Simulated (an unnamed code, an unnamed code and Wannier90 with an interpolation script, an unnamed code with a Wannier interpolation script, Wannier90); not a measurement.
Related calculations, starting from BAs (F-43m).

It takes space group F-43m (No. 216, cubic). The conventional cell has a = 4.777 Å, b = 4.777 Å, c = 4.777 Å, α = 90.00°, β = 90.00°, γ = 90.00°. Nearest to B lie 4 As at 2.07 Å. As has 4 B at 2.07 Å nearest. Farther neighbours are not listed.

```
B As
1.0
    -1.68892   -2.38850    1.68892
     1.68892   -2.38850    1.68892
     0.00000    0.00000    3.37785
B As
1 1
Direct
  0.00000 0.00000 0.00000
  0.75000 0.75000 0.75000
```

Geometry: measured cell, biaxial strain, ions relaxed with LDA. PAW set soft_2, made with PBE.

Wannier-interpolated G0W0 bands on LDA under biaxial strain in the (110) plane (6×6×6 mesh, 113 empty bands, screening to 150 eV); levels count from the valence top. The strain is equal on all axes where it is called hydrostatic, and the count of bands follows a fixed energy. Program: unnamed code.

```
   run  strain (%)  2-fold less 4-fold valleys (eV)
  -2 %          -2                           -0.250
-0.5 %        -0.5                           -0.046
  +0 %           0                            0.000
+0.5 %         0.5                            0.038
  +1 %           1                            0.063
  +2 %           2                            0.095
```

Q: Fit the values against the strain by a straight line and predict the withheld run, -1 % (strain = -1). How good is the prediction?

Least squares: the means are x = 0.1667 and y = -0.017 eV; Σ(x − x̄)(y − ȳ) = 0.8117 and Σ(x − x̄)² = 9.333, so the slope is 0.08696.

2-fold less 4-fold valleys: -0.031 +0.0870 x eV, with an r.m.s. residual of 0.034 eV. It predicts -0.118 eV; the run gave -0.097 eV, a miss of +0.021 eV, 6 % of the range of the series. The prediction is good.

With all rows in place the slope between neighbours lies between +0.032 and +0.153, so the series is no line and its intercept is not to be trusted.

The valleys part by 87 meV per % of in-plane strain; unlike the gap, this difference passes smoothly through zero strain.

Limits: not at the basis limit; no spin-orbit coupling; coarse k mesh.

Wall times in the study that this comes from, which may hold more runs than are used here (LDA, BAs, 2 atoms), on shared hosts:

| program | run | k-mesh | cutoff | empty bands | screening cutoff | frequencies | hardware | runs | wall time |
| --- | --- | --- | --- | --- | --- | --- | --- | --- | --- |
| unnamed code | relaxation of atoms | 8×8×8 | 420 eV | – | – | – | 8 threads of Arm Neoverse V2 | 19 | 0.29 to 1 s each |
| unnamed code | SCF | 8×8×8 | 420 eV | – | – | – | 8 threads of Arm Neoverse V2 | 19 | 0.3 to 0.51 s each |
| unnamed code | SCF and bands | 6×6×6 | 420 eV | – | – | – | 8 threads of Arm Neoverse V2 | 14 | 0.41 to 1.8 s each |
| unnamed code | SCF and Wannier overlaps | 6×6×6 | 420 eV | – | – | – | 8 threads of Arm Neoverse V2 | 7 | 3.3 to 6.1 s each |
| unnamed code | G0W0 | 6×6×6 | 420 eV | 113 | 150 eV | contour deformation | 8 threads of Arm Neoverse V2 | 1 | 20 s |
| unnamed code | G0W0 | 6×6×6 | 420 eV | 115 | 150 eV | contour deformation | 8 threads of Arm Neoverse V2 | 1 | 99 s |
| unnamed code | G0W0 | 6×6×6 | 420 eV | 111 | 150 eV | contour deformation | 8 threads of Arm Neoverse V2 | 1 | 94 s |
| unnamed code | G0W0 | 6×6×6 | 420 eV | 117 | 150 eV | contour deformation | 8 threads of Arm Neoverse V2 | 1 | 1.7 min |
| unnamed code | G0W0 | 6×6×6 | 420 eV | 109 | 150 eV | contour deformation | 8 threads of Arm Neoverse V2 | 1 | 90 s |
| unnamed code | G0W0 | 6×6×6 | 420 eV | 114 | 150 eV | contour deformation | 8 threads of Arm Neoverse V2 | 1 | 97 s |
| unnamed code | G0W0 | 6×6×6 | 420 eV | 112 | 150 eV | contour deformation | 8 threads of Arm Neoverse V2 | 1 | 96 s |

Each time is that of one step. Some steps read the files of earlier runs, which need not all be listed here.

[Paths, hosts, dates, memory and timing lines, banners, echoed tables and standing remarks are left out of the program output.]

[Logs are printed without paths, hosts, clocks, repeated set-up lines and the standing remarks that a program may print on its own settings, such as how far it seeks lower states.]

[Runs of the session that timed out or met a known fault of the program may be left out.]

[Hosts, paths, dates, database ids (printed as entryN), source tags and the programs' standing remarks are cut or masked in the printed files.]
